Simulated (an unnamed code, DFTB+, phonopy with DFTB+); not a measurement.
**YSb (Fm-3m): cheap methods against DFT phonons**

What does a cheap method lose on the vibrations of YSb (Fm-3m)?

Method: DFT PBEsol, scalar-relativistic, plane waves, PAW (first level), in the unnamed code.

The database entry behind the starting cell differs from later determinations by our own check (about 0.5 % long), so it need not match the best structure at ambient conditions.

## (1) The structure

It takes space group Fm-3m (No. 225, cubic). The conventional cell has a = 6.190 Å, b = 6.190 Å, c = 6.190 Å, α = 90.00°, β = 90.00°, γ = 90.00°. Y has 6 Sb at 3.10 Å nearest. Sb has 6 Y at 3.10 Å nearest. Farther neighbours are not listed.

Coordinates:

```cif
data_structure
_symmetry_space_group_name_H-M 'Fm-3m'
_symmetry_Int_Tables_number 225
_cell_length_a 6.1900
_cell_length_b 6.1900
_cell_length_c 6.1900
_cell_angle_alpha 90.000
_cell_angle_beta 90.000
_cell_angle_gamma 90.000
_cell_volume 237.18
loop_
_atom_site_label
_atom_site_type_symbol
_atom_site_symmetry_multiplicity
_atom_site_Wyckoff_symbol
_atom_site_fract_x
_atom_site_fract_y
_atom_site_fract_z
_atom_site_occupancy
Y1 Y 4 b 0.00000 0.50000 0.00000 1
Sb1 Sb 4 a 0.00000 0.00000 0.00000 1
```

## (2) A first look

A cheap run with smearing and empty bands tells whether the crystal has a gap, which sets the smearing width and the k meshes later on.

input.yaml reads:

```yaml
crystal:
  lattice:
    - [-3.095, 0.0, 3.095]
    - [0.0, 3.095, 3.095]
    - [-3.095, 3.095, 0.0]
  atoms:
    - { symbol: "Y", position: [0.5, 0.5, 0.5] }
    - { symbol: Sb, position: [0.0, 0.0, 0.0] }
kpoints:
  mp_grid: { grid: [6, 6, 6] }
hamiltonian:
  xc: pbesol
scf:
  occupations: { method: gaussian, width: 0.1 }
output:
  forces: true
  stress: true
  eigenvalues: true
```

On the command line:

```console
> dft run input.yaml --threads 2 --pin off --max-ram 5120MiB --backend cpu --events-out ev --progress --plain --runs-dir out
```

Numbers of over 12 decimals in the logs are rounded to 6 here.

The log of the run:

```text
Engine: dft, x86_64-unknown-linux-gnu
Pseudopotentials: kind: paw
Pseudopotential: Y, paw, valence charge 11, recommended cutoff 420 eV (normal), Y.paw
Pseudopotential: Sb, paw, valence charge 15, recommended cutoff 420 eV (normal), Sb.paw
Functional definition: PBEsol
  exchange = pbesol_x
  correlation = pbesol_c
Crystal: 2 atoms, lattice volume = 59.294 Å³
Basis set: ecut = 420 eV, 1139 PW (Γ), exchange–correlation on 60×60×60 points (8 copies of the dense FFT grid, shifted against one another)
Bands: 17, of which v1, the nominal top of the filled ones, is band 13 counted from 1 (12 counted from 0)
Symmetry: 48 space group operations
Space group: Fm-3m (ITA 225), of the structure as read, at distance tolerance 3.9e-5 Å
k-points: 16 of 216
Non-local potential: Y, projectors of the file, l = 0: 3, l = 1: 2, l = 2: 2, l = 3: 1
Non-local potential: Sb, projectors of the file, l = 0: 2, l = 1: 2, l = 2: 2, l = 3: 2
[...]
E_ewald      = -2263.435992
  E_core_change = 0.480630  (= ΣΔE_core)
  E_smearing   = -0.003780  (= −TS)
  E_closure    = -0.000000  (closes the sum)
  Σ components = -10205.558979   (vs F -10205.558979, Δ=0.00e0)
--- Forces (eV/Å), atoms counted from 1 ---
  atom   1  Y     -0.00000000    -0.00000000    -0.00000000
  atom   2  Sb     0.00000000     0.00000000     0.00000000
  max |Σ_I F_I| component: 4.46e-29 eV/Å
--- Stress (GPa, compression-positive) ---
       -2.115078      -0.000000      -0.000000
       -0.000000      -2.115078       0.000000
       -0.000000       0.000000      -2.115078
  P = ⅓ Tr σ = -2.1151 GPa (-21.151 kbar)
--- Band table (eV; the first three rows and the last of 16) ---
  k-point 0: bands = [... 9 lower, 0.0245, 10.6259, 10.6259, 10.6259, 10.9663, 10.9663, 10.9663, 11.5843]
  k-point 1: bands = [... 9 lower, 0.3070, 8.6594, 9.4146, 9.4146, 11.3560, 11.3560, 11.5149, 13.1539]
  k-point 2: bands = [... 9 lower, 1.0036, 6.6153, 8.4462, 8.4462, 11.9776, 12.1550, 12.1550, 14.9103]
  k-point 15: bands = [... 9 lower, 1.3338, 7.1961, 7.9072, 7.9480, 11.2317, 12.6135, 12.9452, 13.4331]
[key lines of the parts left out:]
SCF converged after 7 iterations
Free energy (F): -10205.558979 eV
Fermi energy:    9.702858 eV
```

Run time: 1.7 s. Hardware: 2 threads of Intel Xeon Platinum 8488C (Sapphire Rapids), shared host; peak memory 0.37 GiB.

Numbers from this step:

```
pressure          : -2.115 GPa
volume per atom   : 29.65 Å³
gap on the k-mesh : 0 eV
```

No gap opens on this mesh, so smearing is kept; the start stands at -2.1 GPa.

## (3) Relaxing the cell and atoms

Harmonic phonons need atoms free of forces, and the cell at zero pressure is wanted, so the reference level first brings cell and atoms to rest.

input.yaml, the sections that differ from step 2:

```yaml
kpoints:
  mp_grid: { grid: [10, 10, 10] }
relax:
  adjacent_minimum: "off"
  f_tol: 0.005
  max_steps: 80
  cell: { stress_tol: 0.05 }
# crystal, hamiltonian, scf, output: as in step 2
```

The log of the run:

```text
[...]
Crystal: 2 atoms, lattice volume = 59.294 Å³
Basis set: ecut = 420 eV, 1139 PW (Γ), exchange–correlation on 60×60×60 points (8 copies of the dense FFT grid, shifted against one another)
Bands: 17, of which v1, the nominal top of the filled ones, is band 13 counted from 1 (12 counted from 0)
Symmetry: 48 space group operations
[...]
k-points: 47 of 1000
[...]
SCF iter   1: F=—  HF=-10205.566335 eV  |F-HF|=—  |Δ(HF+E_count)|=         —  Δρ=2.29e-3  dr2=2.20e-3  ethr=1.77e-3  ⟨swp⟩=5.9  Hψ=3954  notcnv=0
[...]
SCF iter   7: F=-10205.564552 eV  HF=-10205.564552 eV  |F-HF|=3.26e-9  |Δ(HF+E_count)|=   6.02e-8  Δρ=3.10e-6  dr2=4.39e-9  ethr=3.85e-10  ⟨swp⟩=5.9  Hψ=3353  notcnv=0
SCF 1 converged in 7 iterations: F = -10205.564552 eV  dr2 = 4.39e-9
[...]
relax step   1: F+E_penalty+E_count = -10205.56455246 eV  Δ(F+E_penalty+E_count) = +0.000e0 eV  max|allowed force component| = 9.585e-29 eV/Å  Δτ_max = 0.0000 Å  P = -2.186 GPa  Ω = 59.294 Å³  (7 SCF iters, dr2 threshold 1.00e-7 eV, accepted)
[...]
relax step   2: F+E_penalty+E_count = -10205.57089655 eV  Δ(F+E_penalty+E_count) = -6.344e-3 eV  max|allowed force component| = 7.100e-30 eV/Å  Δτ_max = 0.0000 Å  P = +1.881 GPa  Ω = 55.660 Å³  energy of the carried Pulay correction = +4.089e-4 eV  (5 SCF iters, dr2 threshold 2.00e-7 eV, accepted)
[...]
relax step   4: F+E_penalty+E_count = -10205.57953433 eV  Δ(F+E_penalty+E_count) = -3.660e-5 eV  max|allowed force component| = 6.878e-30 eV/Å  Δτ_max = 0.0000 Å  P = -0.004 GPa  Ω = 57.200 Å³  energy of the carried Pulay correction = +2.325e-4 eV  (4 SCF iters, dr2 threshold 2.48e-8 eV, accepted)
[...]
relax step   5: F+E_penalty+E_count = -10205.57928504 eV  Δ(F+E_penalty+E_count) = +2.493e-4 eV  max|allowed force component| = 1.208e-29 eV/Å  Δτ_max = 0.0000 Å  P = -0.002 GPa  Ω = 57.200 Å³  stress off target by 2.42e-3 GPa  SCF on the basis re-selected at this cell (its energy is not comparable with the rows above)  (6 SCF iters)
basis re-selected at this cell: Δ(F+E_penalty+E_count) = +2.493e-4 eV, ΔP = +0.002 GPa vs the last step (what re-selecting the basis moved, of the pressure what is left beyond the Pulay correction that the steps carried, after the strain that the cell walked since its last selection, with what the two solves' SCF thresholds leave and, on support functions, any second-order correction that the steps lacked; it is no m [...]
SCF converged after 6 iterations
Free energy (F): -10205.579285 eV
[...]
Internal energy: -10205.576755 eV  (E = F + TS)
E sigma→0 (E₀):  -10205.578020 eV
Entropy (-TS):   -0.002530 eV (-1.265 meV/atom)
Fermi energy:    10.404410 eV
[...]
--- Stress (GPa, compression-positive) ---
       -0.002416      -0.000000       0.000000
       -0.000000      -0.002416      -0.000000
        0.000000      -0.000000      -0.002416
  P = ⅓ Tr σ = -0.0024 GPa (-0.024 kbar)
--- Band table (eV; the first three rows and the last of 47) ---
  k-point 0: bands = [... 9 lower, 0.3456, 11.1480, 11.1480, 11.1480, 11.4271, 11.4271, 11.4271, 12.0965]
  k-point 1: bands = [... 9 lower, 0.4565, 10.0540, 10.4253, 10.4253, 11.6292, 11.6292, 11.8844, 12.9032]
  k-point 2: bands = [... 9 lower, 0.7710, 8.6489, 9.6181, 9.6181, 11.9731, 11.9731, 12.0916, 14.1915]
  k-point 46: bands = [... 9 lower, 1.7641, 7.6978, 8.1237, 8.1792, 12.1374, 13.2270, 13.2405, 14.0332]
--- Relaxed structure (4 steps of the walk, 4 accepted, 1 SCFs on fresh bases) ---
  F+E_penalty+E_count = -10205.57928504 eV   max|allowed force component| = 1.208e-29 eV/Å   (the final SCF, on the basis selected at the relaxed cell)
  cell:  # Å, volume = 57.2004 Å³
    - [-3.058133, 0, 3.058133]
    - [0, 3.058133, 3.058133]
    - [-3.058133, 3.058133, 0]
  atoms:
    - { symbol: Y, position: [0.5, 0.5, 0.5] }
    - { symbol: Sb, position: [0, 0, 0] }
```

The job ended after 5 s (2 threads; peak memory 0.45 GiB; 9.5 s of CPU time).

Relaxation path:

```csv
step,energy less that of the first step (eV),largest force component (eV/Å),pressure (GPa),volume (Å³)
1,0.0000,0.0000,-2.19,59.29
2,-0.0063,0.0000,1.88,55.66
3,-0.0149,0.0000,-0.10,57.28
4,-0.0150,0.0000,0.00,57.20
5*,-0.0147,0.0000,0.00,57.20
```

Relaxation steps marked * repeat the geometry before them on a plane-wave basis chosen anew for their cell, so energy and pressure can jump there.

The run keeps the 48 symmetry operations that it works with, so distortions that break them were not tested.

```
conventional cell, symmetrised  before  after  change
                         a (Å)   6.190  6.116  -1.2 %
                         b (Å)   6.190  6.116  -1.2 %
                         c (Å)   6.190  6.116  -1.2 %
              volume (Å³/atom)   29.65  28.60  -3.5 %
```

The relaxed structure:

```
Y Sb
1.0
    -3.05813    0.00000    3.05813
     0.00000    3.05813    3.05813
    -3.05813    3.05813    0.00000
Y Sb
1 1
Direct
  0.50000 0.50000 0.50000
  0.00000 0.00000 0.00000
```

Worked out from the results:

```
pressure        : -0.002416 GPa
volume per atom : 28.60 Å³
```

## (4) Tight relaxation

Linear response wants forces and stress near zero, so the relaxation is tightened. Mesh or smearing change with it, which can move the cell a little.

input.yaml reads:

```yaml
crystal:
  lattice:
    - [-3.0581333251, 0.0, 3.0581333251]
    - [0.0, 3.0581333251, 3.0581333251]
    - [-3.0581333251, 3.0581333251, 0.0]
  atoms:
    - { symbol: "Y", position: [0.5, 0.5, 0.5] }
    - { symbol: Sb, position: [0.0, 0.0, 0.0] }
kpoints:
  mp_grid: { grid: [12, 12, 12] }
hamiltonian:
  xc: pbesol
scf:
  occupations: { method: methfessel_paxton, width: 0.15 }
output:
  forces: true
  stress: true
  eigenvalues: true
relax:
  adjacent_minimum: "off"
  f_tol: 0.001
  max_steps: 60
  cell: { stress_tol: 0.01 }
```

The log of the run:

```text
[...]
Crystal: 2 atoms, lattice volume = 57.200 Å³
Basis set: ecut = 420 eV, 1139 PW (Γ), exchange–correlation on 60×60×60 points (8 copies of the dense FFT grid, shifted against one another)
Bands: 17, of which v1, the nominal top of the filled ones, is band 13 counted from 1 (12 counted from 0)
Symmetry: 48 space group operations
[...]
k-points: 72 of 1728
[...]
SCF iter   1: F=—  HF=-10205.581241 eV  |F-HF|=—  |Δ(HF+E_count)|=         —  Δρ=2.33e-3  dr2=2.24e-3  ethr=1.77e-3  ⟨swp⟩=5.8  Hψ=5948  notcnv=0
[...]
SCF iter   6: F=-10205.579354 eV  HF=-10205.579354 eV  |F-HF|=2.93e-9  |Δ(HF+E_count)|=   3.05e-8  S|Δr|=    0.00e0  Δρ=4.79e-6  dr2=5.85e-9  ethr=3.85e-10  ⟨swp⟩=6.3  Hψ=5152  notcnv=0
SCF 1 converged in 6 iterations: F = -10205.579354 eV  dr2 = 5.85e-9
[...]
relax step   1: F+E_penalty+E_count = -10205.57935421 eV  Δ(F+E_penalty+E_count) = +0.000e0 eV  max|allowed force component| = 1.813e-29 eV/Å  Δτ_max = 0.0000 Å  P = +0.024 GPa  Ω = 57.200 Å³  (6 SCF iters, dr2 threshold 1.00e-7 eV, accepted)
[...]
relax step   2: F+E_penalty+E_count = -10205.57935016 eV  Δ(F+E_penalty+E_count) = +4.044e-6 eV  max|allowed force component| = 4.289e-30 eV/Å  Δτ_max = 0.0000 Å  P = -0.021 GPa  Ω = 57.240 Å³  energy of the carried Pulay correction = -4.485e-6 eV  (4 SCF iters, dr2 threshold 1.46e-9 eV, accepted)
[...]
relax step   4: F+E_penalty+E_count = -10205.57935830 eV  Δ(F+E_penalty+E_count) = -4.908e-6 eV  max|allowed force component| = 1.739e-29 eV/Å  Δτ_max = 0.0000 Å  P = -0.000 GPa  Ω = 57.222 Å³  stress off target by 4.82e-5 GPa  SCF on the basis re-selected at this cell (its energy is not comparable with the rows above)  (5 SCF iters)
basis re-selected at this cell: Δ(F+E_penalty+E_count) = -4.908e-6 eV, ΔP = -0.000 GPa vs the last step (what re-selecting the basis moved, of the pressure what is left beyond the Pulay correction that the steps carried, after the strain that the cell walked since its last selection, with what the two solves' SCF thresholds leave and, on support functions, any second-order correction that the steps lacked; it is no m [...]
SCF converged after 5 iterations
Stability not checked: this state was not tested for a lower state beside it, because cold or Methfessel-Paxton smearing, or corrected tetrahedra, fill the levels in a way that the test cannot read (fill_not_monotonic; see scf.lower_state_search)
Free energy (F): -10205.579358 eV
[...]
Internal energy: -10205.579534 eV  (E = F + TS)
E sigma→0 (E₀):  -10205.579402 eV
Entropy (-TS):   0.000176 eV (0.088 meV/atom)
Fermi energy:    10.337655 eV
[...]
--- Stress (GPa, compression-positive) ---
       -0.000048      -0.000000       0.000000
       -0.000000      -0.000048      -0.000000
        0.000000      -0.000000      -0.000048
  P = ⅓ Tr σ = -0.0000 GPa (-0.000 kbar)
--- Band table (eV; the first three rows and the last of 72) ---
  k-point 0: bands = [... 9 lower, 0.3444, 11.1449, 11.1449, 11.1449, 11.4217, 11.4217, 11.4217, 12.0905]
  k-point 1: bands = [... 9 lower, 0.4217, 10.2783, 10.5688, 10.5688, 11.5839, 11.5839, 11.8261, 12.7036]
  k-point 2: bands = [... 9 lower, 0.6450, 9.1104, 9.8645, 9.8645, 11.8321, 11.8321, 12.0239, 13.7417]
  k-point 71: bands = [... 9 lower, 1.7869, 7.8794, 7.8794, 8.0609, 12.7259, 12.7259, 13.2301, 14.0259]
--- Relaxed structure (3 steps of the walk, 3 accepted, 1 SCFs on fresh bases) ---
[...]
cell:  # Å, volume = 57.2216 Å³
    - [-3.058510, 0, 3.058510]
    - [0, 3.058510, 3.058510]
    - [-3.058510, 3.058510, 0]
  atoms:
    - { symbol: Y, position: [0.5, 0.5, 0.5] }
    - { symbol: Sb, position: [0, 0, 0] }
```

It took 5.6 s on 2 threads; peak memory 0.46 GiB.

Little changed from the start: no atom moved by 0.005 Å and no cell edge by 0.1 %.

Worked out from the results:

* pressure: -4.82e-5 GPa
* volume per atom: 28.61 Å³

The pressure is down to 4.8e-5 GPa, small enough for phonons.

## (5) Reference phonons by linear response

Linear response needs no supercell and no finite shift, so it serves as the reference.

input.yaml reads:

```yaml
crystal:
  lattice:
    - [-3.0585099093, 0.0, 3.0585099093]
    - [0.0, 3.0585099093, 3.0585099093]
    - [-3.0585099093, 3.0585099093, 0.0]
  atoms:
    - { symbol: "Y", position: [0.5, 0.5, 0.5] }
    - { symbol: Sb, position: [0.0, 0.0, 0.0] }
kpoints:
  mp_grid: { grid: [12, 12, 12] }
hamiltonian:
  xc: pbesol
scf:
  occupations: { method: methfessel_paxton, width: 0.15 }
output:
  eigenvalues: true
phonons:
  method: dfpt
  qmesh: [3, 3, 3]
  temperatures: { t_max: 1000, t_step: 50 }
  qpath:
    path:
      - [[0.0, 0.0, 0.0], [0.0, 0.5, 0.5], [0.0, 0.625, 0.375]]
      - [[-0.375, 0.375, 0.0], [0.0, 0.0, 0.0], [0.0, 0.5, 0.0], [-0.25, 0.5, 0.25], [0.0, 0.5, 0.5]]
    npoints: 12
```

The log of the run:

```text
[...]
Crystal: 2 atoms, lattice volume = 57.222 Å³
Basis set: ecut = 420 eV, 1139 PW (Γ), exchange–correlation on 60×60×60 points (8 copies of the dense FFT grid, shifted against one another)
Bands: 17, of which v1, the nominal top of the filled ones, is band 13 counted from 1 (12 counted from 0)
Symmetry: 48 space group operations
k-points: 72 of 1728
[...]
SCF iter   1: F=—  HF=-10205.581281 eV  |F-HF|=—  |Δ(HF+E_count)|=         —  Δρ=2.33e-3  dr2=2.24e-3  ethr=1.77e-3  ⟨swp⟩=5.8  Hψ=5963  notcnv=0
[...]
SCF iter   8: F=-10205.579358 eV  HF=-10205.579358 eV  |F-HF|=1.82e-12  |Δ(HF+E_count)|=  1.46e-11  S|Δr|=    0.00e0  Δρ=3.08e-8  dr2=3.23e-13  ethr=1.00e-12  ⟨swp⟩=6.0  Hψ=5030  notcnv=0
SCF 1 converged in 8 iterations: F = -10205.579358 eV  dr2 = 3.23e-13
[...]
SCF iter   5: F=-10205.579358 eV  HF=-10205.579358 eV  |F-HF|=3.64e-12  |Δ(HF+E_count)|=  3.64e-12  S|Δr|=    0.00e0  Δρ=1.73e-7  dr2=7.03e-12  ethr=1.00e-12  ⟨swp⟩=2.2  Hψ=2210  notcnv=0
SCF 2 converged in 5 iterations: F = -10205.579358 eV  dr2 = 7.03e-12
phonons: the bands overlap, so this run is a metal and interpolates without the dipole-dipole term. If the crystal is really an insulator or semiconductor, its LO-TO splitting is missing
NSCF: frozen V_eff on 72 k-points
[...]
DFPT response loops at q = (0, 0, 0) (fractional): preconditioner auto → Kerker (q_TF=auto, 2.392 Å⁻¹) (partly filled bands, converged f_vac=0.000); β = 1.00, the filter's whole step (`scf.mixing.beta` (0.50) is not read by the response loops under this deck's `scf.mixing.preconditioner`; to damp them name `kerker` or `kerker_dos`, under which they read `scf.mixing.beta`, and type it under 1.00, their step now; both keys bind the ground state too); Broyden in place of MSR1
[...]
SCF converged after 8 iterations
[...]
Free energy (F): -10205.579358 eV
[...]
Internal energy: -10205.579534 eV  (E = F + TS)
E sigma→0 (E₀):  -10205.579402 eV
Entropy (-TS):   0.000176 eV (0.088 meV/atom)
Fermi energy:    10.337655 eV
[...]
--- Band table (eV; the first three rows and the last of 72) ---
  k-point 0: bands = [... 9 lower, 0.3444, 11.1449, 11.1449, 11.1449, 11.4217, 11.4217, 11.4217, 12.0905]
  k-point 1: bands = [... 9 lower, 0.4217, 10.2783, 10.5688, 10.5688, 11.5839, 11.5839, 11.8261, 12.7036]
  k-point 2: bands = [... 9 lower, 0.6450, 9.1104, 9.8645, 9.8645, 11.8321, 11.8321, 12.0239, 13.7417]
  k-point 71: bands = [... 9 lower, 1.7869, 7.8794, 7.8794, 8.0609, 12.7259, 12.7259, 13.2301, 14.0259]
--- Phonons (Γ-DFPT): 2 representative perturbations + reference (Σ response iterations 6) ---
  ASR residual: 1.559e-5 → 0.000e0 eV/Å²; symmetrization residual: 3.827e-5 eV/Å²
  ASR residual per site (eV/Å²): 1.56e-5 6.25e-6
  Γ frequencies (cm⁻¹): 0.00 0.00 0.00 167.76 167.76 167.76
--- Phonons (arbitrary-q DFPT): 4 irreducible q on the 3×3×3 mesh ---
  q = [0.0000, 0.0000, 0.0000] (star 1, of the zone-centre solve; hermiticity 1.44e-5, symmetrization 8.67e-12): -0.00 -0.00 0.00 167.76 167.76 167.76
  q = [0.0000, 0.0000, 0.3333] (star 8, 2 solved perturbations on 936 of 1728 k-point pairs; hermiticity 5.94e-6, symmetrization 1.83e-11): 88.84 88.84 114.20 148.96 148.96 184.78
  q = [0.0000, 0.3333, 0.3333] (star 6, 4 solved perturbations in 1608 linear systems a pass and spin channel, the states on 510 of 1728 k-point pairs; hermiticity 1.49e-5, symmetrization 2.47e-11): 55.46 55.46 118.51 151.94 167.64 167.64
[...]
sum rule: each row above includes the acoustic sum rule's correction from the zone centre's row sums; it moved no ω² by more than (0.22 cm⁻¹)²
  mesh force constants: q→R imaginary residual 1.79e-16; ASR residual 1.559e-5 → 0.000e0 eV/Å²; symmetrization residual 2.665e-15 eV/Å²
  interpolated dispersion: 74 rows × 6 modes
  density of states and harmonic sums: on the 18×18×18 q-mesh, interpolated from the force constants of a 3×3×3 supercell (no non-analytic term)
  largest difference from the sums on the solved wave vectors: F 3.19e-2 eV, S 4.14e-5 and C_V 9.62e-6 eV/K
  zero-point energy: 0.046860 eV/cell   skipped modes (ω ≤ 0): 3   left out of the sums: 8.57e-5 of the cell's modes: C_V's classical limit lies that fraction below 3 k_B per atom; for a crystal, a wire or a layer, F and S can be off by more, and a phonons.interpolated_qmesh denser along its periods is the remedy for the sampling
```

Run time: 3.6 min. Hardware: 2 threads; peak memory 2.2 GiB; 7 min of CPU time.

Numbers from this step:

| Item | Value |
| --- | --- |
| sum-rule residual before enforcement | 1.56e-5 eV/Å² |
| lowest frequency on the path | 0 cm⁻¹ |
| share of modes beyond 3i cm⁻¹ on the dense interpolated mesh | 0 |
| mean frequency | 126 cm⁻¹ |
| Debye temperature (second moment) | 246 K |
| logarithmic mean frequency | 117.4 cm⁻¹ |
| highest optical zone-centre mode (no LO-TO term) | 167.8 cm⁻¹ |
| lowest optical zone-centre mode | 167.8 cm⁻¹ |
| lowest mode on the q mesh (acoustic ones at the zone centre apart) | 55.46 cm⁻¹ |
| zero-point energy per atom | 23.43 meV |
| heat capacity at 300 K | 24.12 J/(mol atoms K) |
| vibrational entropy at 300 K | 39.68 J/(mol atoms K) |

Frequencies (cm⁻¹) at each irreducible wavevector; negative means imaginary. Frequencies by wavevector:

```
   q (fractions)  star  mode 1  mode 2  mode 3  mode 4  mode 5  mode 6
           0 0 0     1       0       0       0   167.8   167.8   167.8
      0 0 0.3333     8   88.84   88.84   114.2     149     149   184.8
 0 0.3333 0.3333     6   55.46   55.46   118.5   151.9   167.6   167.6
0 0.3333 -0.3333    12   69.89   105.4   117.9     143   168.9   173.9
```

No LO-TO term; unit eigenvectors of the mass-weighted matrix. The modes at Γ (shares of kinetic energy by element, %):

```
mode  frequency (cm⁻¹)  symmetry  Y %  Sb %
   1               0.0       T1u   42    58
   2               0.0       T1u   42    58
   3               0.0       T1u   42    58
   4             167.8       T1u   58    42
   5             167.8       T1u   58    42
   6             167.8       T1u   58    42
```

Displacements in mode 5 (167.8 cm⁻¹), the largest set to 1:
```
Y1   0.27  1.00  0.42
Sb2 -0.20 -0.73 -0.31
```

The lowest mode on the 3×3×3 mesh, acoustic ones at Γ apart, lies at 55 cm⁻¹.

(Continued in part 2 of 2.)

[Host names and launcher messages were left out of these logs when they were recorded.]

[Logs are printed without paths, hosts, clocks, repeated set-up lines and the standing remarks that a program may print on its own settings, such as how far it seeks lower states.]

[Hosts, paths, dates, database ids (printed as entryN), source tags and the programs' standing remarks are cut or masked in the printed files.]
